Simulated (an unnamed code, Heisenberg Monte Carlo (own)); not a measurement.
## Ni3Pt: a mean-field model with two kinds of site, by hand

Given the couplings of Ni3Pt, at what temperature do the two kinds of site order in mean field, and which carries the larger order?

Calculated with the unnamed code; r²SCAN; plane-wave spin-polarised DFT, collinear, default PAW files, exchange couplings from one run's states.

In doubt: couplings from runs with rigid moments are approximate, which bears on exchange couplings and what follows from them.

**1. The structure**

It takes space group I4/mmm (No. 139, tetragonal). The conventional cell has a = 3.630 Å, b = 3.630 Å, c = 7.207 Å, α = 90.00°, β = 90.00°, γ = 90.00°. Ni has 8 Ni at 2.56 to 2.57 Å and 4 Pt at 2.56 Å nearest. Ni has 8 Ni at 2.56 Å and 4 Pt at 2.57 Å nearest. Nearest to Pt lie 12 Ni at 2.56 to 2.57 Å. Farther neighbours are not listed.

**2. The couplings**

input.yaml

```yaml
crystal:
  lattice:
    - [-1.81486819, 1.81486819, 3.6033856]
    - [1.81486819, -1.81486819, 3.6033856]
    - [1.81486819, 1.81486819, -3.6033856]
  atoms:
    - { symbol: Ni, position: [0.75, 0.25, 0.5], spin: 0.9 }
    - { symbol: Ni, position: [0.25, 0.75, 0.5], spin: 0.9 }
    - { symbol: Ni, position: [0.5, 0.5, 0.0], spin: 0.8 }
    - { symbol: Pt, position: [0.0, 0.0, 0.0] }
magnetization:
  spin_polarized: true
kpoints:
  mp_grid: { grid: [14, 14, 14] }
  band_path:
    path:
      - [0.0, 0.0, 0.0]
      - [0.0, 0.0, 0.5]
      - [0.25, 0.25, 0.25]
      - [0.0, 0.5, 0.0]
      - [0.0, 0.0, 0.0]
      - [0.5, 0.5, -0.5]
      - [0.3134174403, 0.6865825597, -0.3134174403]
    npoints: 11
hamiltonian:
  xc: r2scan
scf:
  occupations: { method: fermi_dirac, width: 0.1 }
  lower_state_search: "off"
output:
  write_bands: true
  eigenstates:
    nscf_kmesh: { grid: [16, 16, 16] }
    top_band: c72
    exchange_couplings: { magnetic: [{ species: Ni }] }
checkpoint:
  read: ground.run
```

Command:

```bash
$ dft run input.yaml --threads 2 --pin off --max-ram 5120MiB --backend cpu --events-out ev --progress --plain --runs-dir out
```

Numbers of over 12 decimals in the logs are rounded to 6 here.

What it wrote:

```text
[...]
k-point 0 ↑: bands = [... 32 lower, 18.6936, 19.0440, 19.0440, 19.0453, 19.5153, 22.2151, 27.3656, 27.3656, ... 5 higher]
  k-point 1 ↑: bands = [... 32 lower, 18.6417, 18.7289, 18.9703, 19.0281, 19.3666, 22.6763, 26.8783, 26.8876, ... 5 higher]
  k-point 2 ↑: bands = [... 32 lower, 18.2102, 18.5556, 18.7672, 18.9736, 19.0850, 23.7227, 25.6810, 25.7610, ... 5 higher]
  k-point 243 ↓: bands = [... 32 lower, 19.7261, 20.0208, 20.2282, 20.6008, 20.6008, 20.9201, 21.8104, 21.8104, ... 5 higher]
[key lines of the parts left out:]
SCF converged after 2 iterations
Magnetization: 2.7784 μB (37.3892 up, 34.6108 down)
Free energy (F): -30073.088734 eV
Fermi energy:    19.898200 eV
```

Run time: 23 min. Hardware: 2 threads of Arm Neoverse V2, shared host; peak memory 2.7 GiB; 46 min of CPU time.

No rotation is typed; constrained moments failed or did not fit here, and the run fell back to rigid ones.

This run about the ferromagnetic state, at rigid moments, gave the couplings below, with E = −Σ J_ij e_i·e_j over ordered pairs of unit vectors. The magnetic atoms fall into two kinds: Ni(A) (Ni1 and Ni2) and Ni(B) (Ni3). For one atom of each kind the table lists the shells whose term z × |J| reaches 3 % of the larger total from either end (a cut chosen so that the result stays within 4 % of the full sum); s is +1 for parallel and −1 for opposed moments in this state.

| from | to | distance (Å) | z | s | J (meV) | z s J (meV) |
| --- | --- | --- | --- | --- | --- | --- |
| Ni(A) | Ni(A) | 2.57 | 4 | +1 | 6.62 | 26.5 |
| Ni(A) | Ni(A) | 4.42 | 8 | +1 | 1.25 | 10 |
| Ni(A) | Ni(A) | 5.11 | 4 | +1 | 0.693 | 2.77 |
| Ni(A) | Ni(A) | 6.78 | 16 | +1 | 0.208 | 3.33 |
| Ni(A) | Ni(B) | 2.56 | 4 | +1 | 5.92 | 23.7 |
| Ni(A) | Ni(B) | 4.44 | 8 | +1 | 1.32 | 10.6 |
| Ni(A) | Ni(B) | 6.79 | 8 | +1 | 0.248 | 1.98 |
| Ni(A) | Ni(B) | 7.67 | 4 | +1 | -0.502 | -2.01 |
| Ni(B) | Ni(A) | 2.56 | 8 | +1 | 5.92 | 47.4 |
| Ni(B) | Ni(A) | 4.44 | 16 | +1 | 1.32 | 21.1 |
| Ni(B) | Ni(A) | 6.79 | 16 | +1 | 0.248 | 3.97 |
| Ni(B) | Ni(A) | 7.67 | 8 | +1 | -0.502 | -4.02 |
| Ni(B) | Ni(B) | 4.42 | 8 | +1 | 0.664 | 5.31 |
| Ni(B) | Ni(B) | 6.78 | 16 | +1 | 0.232 | 3.71 |

**3. The molecular fields**

Let m_A and m_B be the thermal means along each atom's own direction. Each pair counts twice, so an atom of kind a feels h_a = 2 Σ_b M_ab m_b, with M_ab the sum of z s J from a to the atoms of kind b. For classical unit spins m_a ≈ h_a/(3 k_BT) near the transition, so order sets in where k_BT = (2/3) λ, with λ the largest eigenvalue of M.

| M (meV) | to Ni(A) | to Ni(B) |
| --- | --- | --- |
| from Ni(A) | 42.58 | 34.22 |
| from Ni(B) | 68.43 | 9.024 |

λ = (M_AA + M_BB)/2 + √[((M_AA − M_BB)/2)² + M_AB M_BA] = 25.80 + √[(16.78)² + 2341] = 77.0 meV, so T = 2 × 77.02 / (3 × 0.08617) = 596 K. The program, with all shells, gives 609 K.

**4. Results**

- largest eigenvalue of M: 77.0 meV
- mean-field temperature by hand: 596 K
- mean-field temperature of the program: 609 K

The 2 × 2 matrix gives a mean-field temperature of 596 K, 2.2 % from the program's value. The eigenvector has m_B/m_A = 1.0: just below the transition both kinds order alike. With fluctuations the other estimates are 514 K by Tyablikov, 492 K by Monte Carlo (own code), smoothed heat-capacity peak and 540 K by its susceptibility peak.

Caveats: On simple test lattices, Monte Carlo cells of this size put the heat-capacity peak about 5 % under the transition. This exercise is set only for crystals whose listed pairs give the program's mean-field value within 4 %, so that agreement is no test of the method. Temperatures are for classical spins of fixed length. Couplings at rigid moments can miss size and sign. The cell is a computed entry of a database, at its computed volume; whether it is the phase that this substance takes at low temperature was not checked, so the results belong to this structure alone. The self-consistent state leaves out spin–orbit coupling, though moments sit on 4d or 5d atoms. The program's own search for lower states was off in the run that this rests on.

[Logs and program files are shortened in this print: banners, set-up blocks, solver, clock and traceback lines can be left out without a mark of their own.]

[Logs are printed without paths, hosts, clocks, repeated set-up lines and the standing remarks that a program may print on its own settings, such as how far it seeks lower states.]

[Hosts, paths, dates, database ids (printed as entryN), source tags and the programs' standing remarks are cut or masked in the printed files.]

[Where a cell is said to come from a database of computed structures, the database is the Materials Project.]
